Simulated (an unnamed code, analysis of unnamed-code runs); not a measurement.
# AlN (P6_3mc):Ge_Al (−1), core-level shifts

Aim: core-level binding energies of the atoms next to Ge_Al in AlN (P6_3mc), against far atoms. Model: a cell of 72 host atoms with 1 Al taken out and 1 Ge put in, relaxed beforehand.

Program: the unnamed code. Level of theory: plane-wave PAW DFT, PBE; single point of a charged defect supercell with a full core hole on one atom; PAW set soft_1. Results are calculated unless marked as measured.

### Step 1. The starting structure

The cell holds 72 atoms: 35 Al, 36 N and 1 Ge. Cell: a = 9.389 Å, b = 9.389 Å, c = 10.035 Å, α = 90.0°, β = 90.0°, γ = 120.0°. It derives from AlN (space group P6_3mc). Nearest the centre at fractional (0.444, 0.556, 0.500): Ge34 at 0.06 Å, N43 at 2.01 Å, N35 at 2.01 Å, N11 at 2.01 Å, N40 at 2.79 Å, Al66 at 3.11 Å, Al58 at 3.12 Å, Al42 at 3.12 Å. The cell carries charge −1.

Structure file:

```xyz
72
Lattice="9.3893 0.0000 0.0000 -4.6946 8.1313 0.0000 0.0000 0.0000 10.0348" Properties=species:S:1:pos:R:3 pbc="T T T"
Al    1.5641    0.8937    2.5089
Al   -0.0027    1.8232    4.9894
N     1.5641    0.9009    4.4290
N     0.0022    1.7701    1.9162
Al    1.5641    0.9153    7.5069
Al   -0.0158    1.7756   10.0506
N     1.5641    0.9030    9.4266
N     0.0001    1.8245    6.9153
Al    0.0064    3.6171    2.3853
Al   -1.5518    4.5063    4.9894
N    -0.0573    3.5804    4.2853
N    -1.5953    4.5371    1.9162
Al   -0.0191    3.6024    7.6360
Al   -1.5995    4.5187   10.0506
N    -0.1132    3.5481    9.5528
N    -1.5493    4.5080    6.9153
Al   -1.5733    6.3278    2.5089
Al   -3.1306    7.2269    5.0173
N    -1.5671    6.3242    4.4290
N    -3.1306    7.2269    1.9089
Al   -1.5547    6.3171    7.5069
Al   -3.1306    7.2269   10.0179
N    -1.5653    6.3232    9.4266
N    -3.1306    7.2269    6.9309
Al    4.6929    0.9020    2.5165
Al    3.1308    1.8231    4.9894
N     4.6963    0.9039    4.4312
N     3.1259    1.7701    1.9162
Al    4.6916    0.9013    7.5082
Al    3.1440    1.7756   10.0506
N     4.6931    0.9021    9.4220
N     3.1281    1.8245    6.9153
Al    3.1218    3.6171    2.3852
Ge    1.5641    4.5164    5.0779
N     3.1855    3.5803    4.2853
N     1.5641    4.5165    1.7982
Al    3.1472    3.6024    7.6360
Al    1.5641    4.5165    9.7987
N     3.2414    3.5481    9.5528
N     1.5641    4.5165    7.8006
Al    1.5641    6.3151    2.3853
Al    0.0150    7.2200    4.9894
N     1.5641    6.3887    4.2853
N    -0.0335    7.2422    1.9162
Al    1.5641    6.3446    7.6360
Al   -0.0197    7.2551   10.0506
N     1.5641    6.4533    9.5528
N     0.0147    7.2169    6.9153
Al    7.8245    0.9020    2.5165
Al    6.2587    1.8060    5.0126
N     7.8211    0.9039    4.4313
N     6.2587    1.8060    1.9109
Al    7.8258    0.9013    7.5082
Al    6.2587    1.8060   10.0148
N     7.8243    0.9021    9.4220
N     6.2587    1.8060    6.9289
Al    6.2587    3.6141    2.5165
Al    4.6799    4.5063    4.9894
N     6.2587    3.6102    4.4313
N     4.7234    4.5371    1.9162
Al    6.2587    3.6156    7.5082
Al    4.7277    4.5187   10.0506
N     6.2587    3.6138    9.4220
N     4.6774    4.5080    6.9153
Al    4.7014    6.3278    2.5089
Al    3.1132    7.2200    4.9894
N     4.6952    6.3242    4.4290
N     3.1616    7.2422    1.9162
Al    4.6828    6.3171    7.5069
Al    3.1478    7.2551   10.0506
N     4.6934    6.3232    9.4266
N     3.1134    7.2169    6.9153
```

The cell's shortest repeat is 9.4 Å.

### Step 2. A core hole on one atom

The cell is charged (−1), so each hole is a run of its own, at one more unit of charge.

Input file core.qm1.N_a/input.yaml:

```yaml
crystal:
  lattice:
    - [9.38927087, 9.0e-08, 0.0]
    - [-4.69463551, 8.13134706, 0.0]
    - [0.0, 0.0, 10.03480661]
  atoms:
    - { symbol: Al, position: [0.22153819125, 0.10991401144, 0.25002034509] }
    - { symbol: Al, position: [0.1118198487, 0.22421282357, 0.49720641038] }
    - { symbol: "N", position: [0.22197854971, 0.11079446098, 0.44136668917] }
    - { symbol: "N", position: [0.10908215795, 0.21768549148, 0.19095661592] }
    - { symbol: Al, position: [0.22286006135, 0.11255919183, 0.7480843073] }
    - { symbol: Al, position: [0.10749754933, 0.21836410611, 1.00157671926] }
    - { symbol: "N", position: [0.22210687044, 0.11105265702, 0.93939162045] }
    - { symbol: "N", position: [0.11219354519, 0.22437313172, 0.68912876899] }
    - { symbol: Al, position: [0.22309943707, 0.44483862267, 0.23769855175] }
    - { symbol: Al, position: [0.11182035541, 0.5541841446, 0.49720566214] }
    - { symbol: "N", position: [0.21405232696, 0.44031486495, 0.42704285156] }
    - { symbol: "N", position: [0.10908151185, 0.557973806, 0.19095611289] }
    - { symbol: Al, position: [0.21948161973, 0.44303008906, 0.76095168781] }
    - { symbol: Al, position: [0.10749680459, 0.5557111243, 1.00157654565] }
    - { symbol: "N", position: [0.20611144112, 0.43634471707, 0.95196533902] }
    - { symbol: "N", position: [0.112193399, 0.55439877191, 0.68912825803] }
    - { symbol: Al, position: [0.22153763649, 0.7782012771, 0.25002070898] }
    - { symbol: Al, position: [0.11096705702, 0.88877173634, 0.49998670663] }
    - { symbol: "N", position: [0.22197824483, 0.77776055759, 0.44136707845] }
    - { symbol: "N", position: [0.11096699321, 0.88877237025, 0.19022824546] }
    - { symbol: Al, position: [0.22286027992, 0.77687946874, 0.74808457645] }
    - { symbol: Al, position: [0.11096691898, 0.88877247296, 0.99832015312] }
    - { symbol: "N", position: [0.22210712617, 0.77763246353, 0.93939228917] }
    - { symbol: "N", position: [0.11096666641, 0.88877250058, 0.6906893223] }
    - { symbol: Al, position: [0.5552749565, 0.11092674398, 0.25077903865] }
    - { symbol: Al, position: [0.44555531603, 0.2242123454, 0.49720504377] }
    - { symbol: "N", position: [0.55575885535, 0.11116687985, 0.44158795891] }
    - { symbol: "N", position: [0.44176479511, 0.21768499463, 0.19095409473] }
    - { symbol: Al, position: [0.55509426797, 0.11083662289, 0.74821529462] }
    - { symbol: Al, position: [0.44402815963, 0.2183648459, 1.00157545239] }
    - { symbol: "N", position: [0.55531396967, 0.11094650603, 0.93893051647] }
    - { symbol: "N", position: [0.44534055787, 0.22437300681, 0.68912801139] }
    - { symbol: Al, position: [0.55490055942, 0.44483872543, 0.23769467091] }
    - { symbol: Ge, position: [0.44430167705, 0.5554337181, 0.50603165615] }
    - { symbol: "N", position: [0.55942803257, 0.44031146538, 0.42703876502] }
    - { symbol: "N", position: [0.44429961162, 0.5554390183, 0.1792000183] }
    - { symbol: Al, position: [0.55670797331, 0.44303164718, 0.76094873469] }
    - { symbol: Al, position: [0.44429997828, 0.55543950272, 0.97647366122] }
    - { symbol: "N", position: [0.56339335923, 0.43634558838, 0.9519647093] }
    - { symbol: "N", position: [0.44429977983, 0.55544097938, 0.77735087775] }
    - { symbol: Al, position: [0.55490022109, 0.77663907799, 0.23770000225] }
    - { symbol: Al, position: [0.44555409692, 0.88791824666, 0.49720607617] }
    - { symbol: "N", position: [0.55942311667, 0.78568426721, 0.42704491675] }
    - { symbol: "N", position: [0.44176528543, 0.89065722898, 0.19095743538] }
    - { symbol: Al, position: [0.55670999843, 0.78025936461, 0.76095261263] }
    - { symbol: Al, position: [0.44402800719, 0.89224278283, 1.00157752569] }
    - { symbol: "N", position: [0.56339489811, 0.79362889877, 0.95196639812] }
    - { symbol: "N", position: [0.44534071125, 0.88754649421, 0.68912833439] }
    - { symbol: Al, position: [0.8888129521, 0.11092643515, 0.25077992636] }
    - { symbol: Al, position: [0.77763350659, 0.22210504045, 0.49952525597] }
    - { symbol: "N", position: [0.88857053825, 0.11116756534, 0.44158927128] }
    - { symbol: "N", position: [0.77763343512, 0.22210522338, 0.19042601211] }
    - { symbol: Al, position: [0.88890371368, 0.11083673026, 0.74821573327] }
    - { symbol: Al, position: [0.77763313184, 0.22210553887, 0.9980111071] }
    - { symbol: "N", position: [0.88879347252, 0.11094649898, 0.93893110804] }
    - { symbol: "N", position: [0.77763359181, 0.22210601044, 0.69048531534] }
    - { symbol: Al, position: [0.88881233978, 0.44446395939, 0.25077884261] }
    - { symbol: Al, position: [0.77552714845, 0.5541836209, 0.49720492916] }
    - { symbol: "N", position: [0.88857213664, 0.44397991469, 0.44158802087] }
    - { symbol: "N", position: [0.78205413109, 0.55797426929, 0.19095398463] }
    - { symbol: Al, position: [0.88890309315, 0.44464532999, 0.74821511047] }
    - { symbol: Al, position: [0.78137411864, 0.55571077424, 1.00157534442] }
    - { symbol: N_a, position: [0.88879277663, 0.44442497348, 0.93893015293] }
    - { symbol: "N", position: [0.77536665746, 0.55439930188, 0.68912794149] }
    - { symbol: Al, position: [0.88982538568, 0.77820105549, 0.25002050114] }
    - { symbol: Al, position: [0.77552594571, 0.88791823969, 0.49720674746] }
    - { symbol: "N", position: [0.88894470587, 0.77776017033, 0.44136689728] }
    - { symbol: "N", position: [0.78205312195, 0.89065677236, 0.19095775103] }
    - { symbol: Al, position: [0.88718015759, 0.77687966546, 0.748084411] }
    - { symbol: Al, position: [0.78137552034, 0.89224230748, 1.00157770708] }
    - { symbol: "N", position: [0.88868671956, 0.7776325605, 0.93939196278] }
    - { symbol: "N", position: [0.77536674882, 0.88754663301, 0.6891288215] }
basis:
  ecutwfc: 420
  xc_grid: 2
hamiltonian:
  xc: pbe
  pseudopotentials: { kind: paw, core_hole: { N_a: "1s" }, paw: { folder: soft_1 } }
kpoints:
  mp_grid: { grid: [1, 1, 1] }
magnetization:
  spin_polarized: true
  initial_magnetization: 0
  spin_locking: { lock_magnetization: hard }
scf:
  occupations: { method: fermi_dirac, width: 0.01 }
  max_iter: 80
output: {}
```

Run with:

```bash
dft run input.yaml --threads 4 --pin off --max-ram 7536MiB --backend cpu --events-out ev --progress --plain --runs-dir out
```

Numbers of over 12 decimals in the logs are rounded to 6 here.

Output:

```text
[... repeated set-up lines and file paths are left out, and long positions are rounded to six places ...]
Warning: the atoms were moved onto the symmetric positions of the space group found under crystal.symmetry.tolerance 1.0e-5 (fractional; [...]
Engine: dft, aarch64-unknown-linux-gnu
Pseudopotentials: kind: paw
Pseudopotential: Al, paw, valence charge 3, recommended cutoff 420 eV (normal), soft_1/Al.paw
Pseudopotential: N, paw, valence charge 5, recommended cutoff 420 eV (normal), soft_1/N.paw
Pseudopotential: Ge, paw, valence charge 14, recommended cutoff 420 eV (normal), soft_1/Ge.paw
Pseudopotential: N_a, paw, valence charge 6, recommended cutoff 420 eV (normal), soft_1/N.paw, 1s core hole on 1 atom (core spin parallel to the valence's): core energy change +497.568866 eV an atom, in the total energy; [...]
Several datasets of one element share the cell: N, N_a
Functional definition: PBE
  parameter kappa = 0.804
  parameter beta = 0.066725
  exchange = pbe_x(kappa = kappa, mu = beta*pi^2/3)
  correlation = pbe_c(beta = beta)
Crystal: 72 atoms, lattice volume = 766.132 Å³
Basis set: ecut = 420 eV, 14913 PW (Γ), exchange–correlation on 128×128×144 points (8 copies of the dense FFT grid, shifted against one another)
Bands: 222, of which v1, the nominal top of the filled ones, is band 150 counted from 1 (149 counted from 0)
Symmetry: 2 space group operations
Space group: Cm (ITA 8), of the structure as read, at distance tolerance 9.2e-5 Å
k-points: 1
Non-local potential: Al, projectors of the file, l = 0: 2, l = 1: 2, l = 2: 1
Non-local potential: N, projectors of the file, l = 0: 2, l = 1: 2, l = 2: 1
Non-local potential: Ge, projectors of the file, l = 0: 2, l = 1: 2, l = 2: 3, l = 3: 1
Non-local potential: N_a, projectors of the file, l = 0: 2, l = 1: 2, l = 2: 1
PAW form: soft (Blöchl's): semilocal exchange-correlation on the pseudo side does not see the compensation charge
PAW one-centre angular grid: Al, 110 points (default); XC on 64 Gauss nodes
PAW one-centre angular grid: N, 110 points (default); XC on 64 Gauss nodes
PAW one-centre angular grid: Ge, 590 points (default); XC on 64 Gauss nodes
PAW one-centre angular grid: N_a, 110 points (default); XC on its mesh's 2281 points in the sphere
Initial density: superposition of atomic densities (chi_scale 0.1, normalization cell, long waves kept (reshape's long-wave potential 0.24 eV rms))
Initial wavefunctions: pseudopotential atomic-orbital guess
Functional: x = pbe(κ = 0.804, μ = 0.219515), c = pbe(β = 0.066725)
SCF iter   1: F=—  HF=-36679.208778 eV  |F-HF|=—  |Δ(HF+E_count)|=         —  Δρ=6.85e-2 (↑6.85e-2 ↓6.85e-2)  dr2=1.80e2  dr2_m=5.15e-8  M=0.000 μB ∫|m|=0.000 μB  β_m=0.30  ethr=3.10e-3  ⟨swp⟩=6.0  Hψ=2014  notcnv=0  defer=6
preconditioner: auto → Resta (q_TF=auto, 2.334 Å⁻¹)  ε∞=3.6  [insulator: Δε(μ)=3.138 eV  Ē_g=14.041 eV  σ=0.010 eV  W_gap=1.00  n_scr=162 (ndim 8)  ℏωp=22.8 eV  f_vac=0.000  D(μ)=0.00/eV (n_scr^D=0)  ε∞_Penn≈3.6]
spin=Collinear: Resta preconditioning applied to the charge; magnetization (m = ρ↑ − ρ↓) channel mixes plain (no charge-response kernel on spin).
SCF iter   2: F=—  HF=-36638.049142 eV  |F-HF|=—  |Δ(HF+E_count)|=    4.12e1  Δρ=3.31e-2 (↑3.31e-2 ↓3.29e-2)  dr2=4.33e1  dr2_m=4.91e-2  M=0.000 μB ∫|m|=0.246 μB  β_m=0.43  ethr=3.10e-3  ⟨swp⟩=2.0  Hψ=809  notcnv=0  defer=136
SCF iter   3: F=—  HF=-36626.458119 eV  |F-HF|=—  |Δ(HF+E_count)|=    1.16e1  Δρ=1.41e-2 (↑1.41e-2 ↓1.41e-2)  dr2=3.69e0  dr2_m=8.56e-3  M=0.000 μB ∫|m|=0.303 μB  β_m=0.68  ethr=3.10e-3  ⟨swp⟩=2.5  Hψ=804  notcnv=0  defer=136
SCF iter   4: F=—  HF=-36626.026446 eV  |F-HF|=—  |Δ(HF+E_count)|=   4.32e-1  Δρ=2.33e-3 (↑2.33e-3 ↓2.33e-3)  dr2=1.47e-1  dr2_m=4.40e-3  M=0.000 μB ∫|m|=0.319 μB  β_m=0.65  ethr=1.23e-3  ⟨swp⟩=3.0  Hψ=524  notcnv=0  defer=136
SCF iter   5: F=—  HF=-36626.033145 eV  |F-HF|=—  |Δ(HF+E_count)|=   6.70e-3  Δρ=9.23e-4 (↑9.23e-4 ↓8.98e-4)  dr2=1.66e-2  dr2_m=1.53e-3  M=0.000 μB ∫|m|=0.333 μB  β_m=0.69  ethr=4.89e-5  ⟨swp⟩=4.0  Hψ=624  notcnv=0  defer=136
SCF iter   6: F=—  HF=-36626.040925 eV  |F-HF|=—  |Δ(HF+E_count)|=   7.78e-3  Δρ=3.84e-4 (↑3.84e-4 ↓3.56e-4)  dr2=2.23e-3  dr2_m=3.08e-4  M=0.000 μB ∫|m|=0.343 μB  β_m=0.83  ethr=5.52e-6  ⟨swp⟩=3.0  Hψ=618  notcnv=0  defer=136
SCF iter   7: F=—  HF=-36626.042817 eV  |F-HF|=—  |Δ(HF+E_count)|=   1.89e-3  Δρ=9.95e-5 (↑8.71e-5 ↓9.95e-5)  dr2=2.36e-4  dr2_m=9.20e-6  M=0.000 μB ∫|m|=0.351 μB  β_m=0.82  ethr=7.43e-7  ⟨swp⟩=2.0  Hψ=606  notcnv=0  defer=136
SCF iter   8: F=—  HF=-36626.042881 eV  |F-HF|=—  |Δ(HF+E_count)|=   6.36e-5  Δρ=4.67e-5 (↑4.67e-5 ↓4.20e-5)  dr2=5.64e-5  dr2_m=5.59e-7  M=0.000 μB ∫|m|=0.352 μB  β_m=0.74  ethr=7.86e-8  ⟨swp⟩=2.0  Hψ=608  notcnv=0  defer=136
SCF iter   9: F=—  HF=-36626.043638 eV  |F-HF|=—  |Δ(HF+E_count)|=   7.57e-4  Δρ=8.82e-6 (↑8.82e-6 ↓8.00e-6)  dr2=1.89e-6  dr2_m=4.98e-8  M=0.000 μB ∫|m|=0.352 μB  β_m=0.85  ethr=1.88e-8  ⟨swp⟩=2.0  Hψ=744  notcnv=0  defer=136
SCF iter  10: F=—  HF=-36626.043639 eV  |F-HF|=—  |Δ(HF+E_count)|=   8.45e-7  Δρ=3.10e-6 (↑3.10e-6 ↓3.07e-6)  dr2=2.87e-7  dr2_m=4.29e-10  M=0.000 μB ∫|m|=0.353 μB  β_m=0.74  ethr=6.31e-10  ⟨swp⟩=2.0  Hψ=608  notcnv=0  defer=136
SCF iter  11: F=-36626.043639 eV  HF=-36626.043639 eV  |F-HF|=2.66e-9  |Δ(HF+E_count)|=   3.40e-8  Δρ=8.15e-7 (↑8.15e-7 ↓7.98e-7)  dr2=1.48e-8  dr2_m=2.45e-11  M=0.000 μB ∫|m|=0.353 μB  ethr=3.33e-11  ⟨swp⟩=3.0  Hψ=964  notcnv=0
SCF 1 converged in 11 iterations: F = -36626.043639 eV  dr2 = 1.48e-8
  greatest PAW one-centre occupation: 0.998 electrons in one spin orbital (limit 2), on the Ge atom at site 33 (counted from 0), in its partial waves of l = 2
SCF converged after 11 iterations
Stability checked in part: among states of this total moment the steps that led to this state did not find it unstable. No probe was made; neither looks for a lower state of another moment (fixed_total_moment; see scf.lower_state_search)
Magnetization: 0.0000 μB (150.0000 up, 150.0000 down)
Absolute magnetization: 0.3536 μB (∫|ρ↑−ρ↓|, with the PAW one-centre terms)
Spin contamination: 0.0103 ħ² per cell (⟨S²⟩ above its minimum at these occupations)
Per-site moments (μB) at R_I (Å): [(5.715118415827529e-6, 0.778144), (-8.104240407593141e-7, 0.781189), (2.2455324326855114e-5, 0.783239), [... 69 left out ...]
Free energy (F): -36626.043639 eV
Harris-Foulkes:  -36626.043639 eV  (|F-HF|=2.66e-9)
Internal energy: -36626.043639 eV  (E = F + TS)
E sigma→0 (E₀):  -36626.043639 eV
Fermi energy:    10.291435 (↑ 10.287294, ↓ 10.323484) eV
--- Per-component energies (eV) ---
  E_band       = 390.086145
  E_kinetic    = 5747.093794
  E_local      = -10461.849341  (includes V_loc(G=0)·N_el)
  E_nonlocal   = 1816.841830
  E_hartree    = 4171.436584
  E_xc         = -3606.139818
  E_vxc        = -3896.828731  (∫ρ·V_xc dr)
  E_paw        = -23017.245190  (= ΣΔE_a)
  E_vpaw       = -1158.081797  (= ΣTr[D̂ρ^β])
  E_aug_tail   = 0.031760  (compensation charges beyond the density's cutoff)
  E_ewald      = -11773.782122
  E_core_change = 497.568866  (= ΣΔE_core)
  E_smearing   = -0.000000  (= −TS)
  E_closure    = -0.000000  (closes the sum)
  Σ components = -36626.043639   (vs F -36626.043639, Δ=0.00e0)
```

It took 10 s on 4 threads of Arm Neoverse V1, shared host; peak memory 1.3 GiB.

### Step 3. The other atoms

The same input with the label on another atom. Differences of total energies between atoms of one element are shifts of the binding energy; the hole's own image term cancels, but its interaction with the images of the charged defect depends on where it sits, and is left in.

```tsv
atom	shell	distance (Å)	shift from the farthest atom (eV)	time
Al66	2p	3.12	-0.08	11 s
Al41	2p	3.18	-0.31	10 s
Al22	2p	7.38	+0.00	11 s
N43	1s	2.01	-0.31	11 s
N40	1s	2.79	-1.30	11 s
N63	1s	6.50	+0.00	10 s
```

### Step 4. Summary of results

```
shift of N 1s on N40, 2.8 Å from the centre   : -1.30 eV
shift of N 1s on N43, 2.0 Å from the centre   : -0.31 eV
shift of Al 2p on Al41, 3.2 Å from the centre : -0.31 eV
shift of Al 2p on Al66, 3.1 Å from the centre : -0.08 eV
```

**Reading.** The largest shift is -1.30 eV, on N40: a lower binding energy, as for an atom that has gained charge or whose hole is screened by the defect's electrons. Total-energy differences hold the final-state screening. The far atom is only some ångströms off, so it stands for the bulk roughly; holes see their images. Limits: sampling at the zone centre alone can move energies of charged and open-shell states by tenths of an eV or more in cells of this size; PBE makes the gap too small and tends to spread out bound carriers.

[Logs are printed without paths, hosts, clocks, repeated set-up lines and the standing remarks that a program may print on its own settings, such as how far it seeks lower states.]

[Hosts, paths, dates, database ids (printed as entryN), source tags and the programs' standing remarks are cut or masked in the printed files.]

[For some hosts the program warned that the k-mesh of the response run may be too coarse for force constants and the static dielectric constant; such warnings are not shown here.]
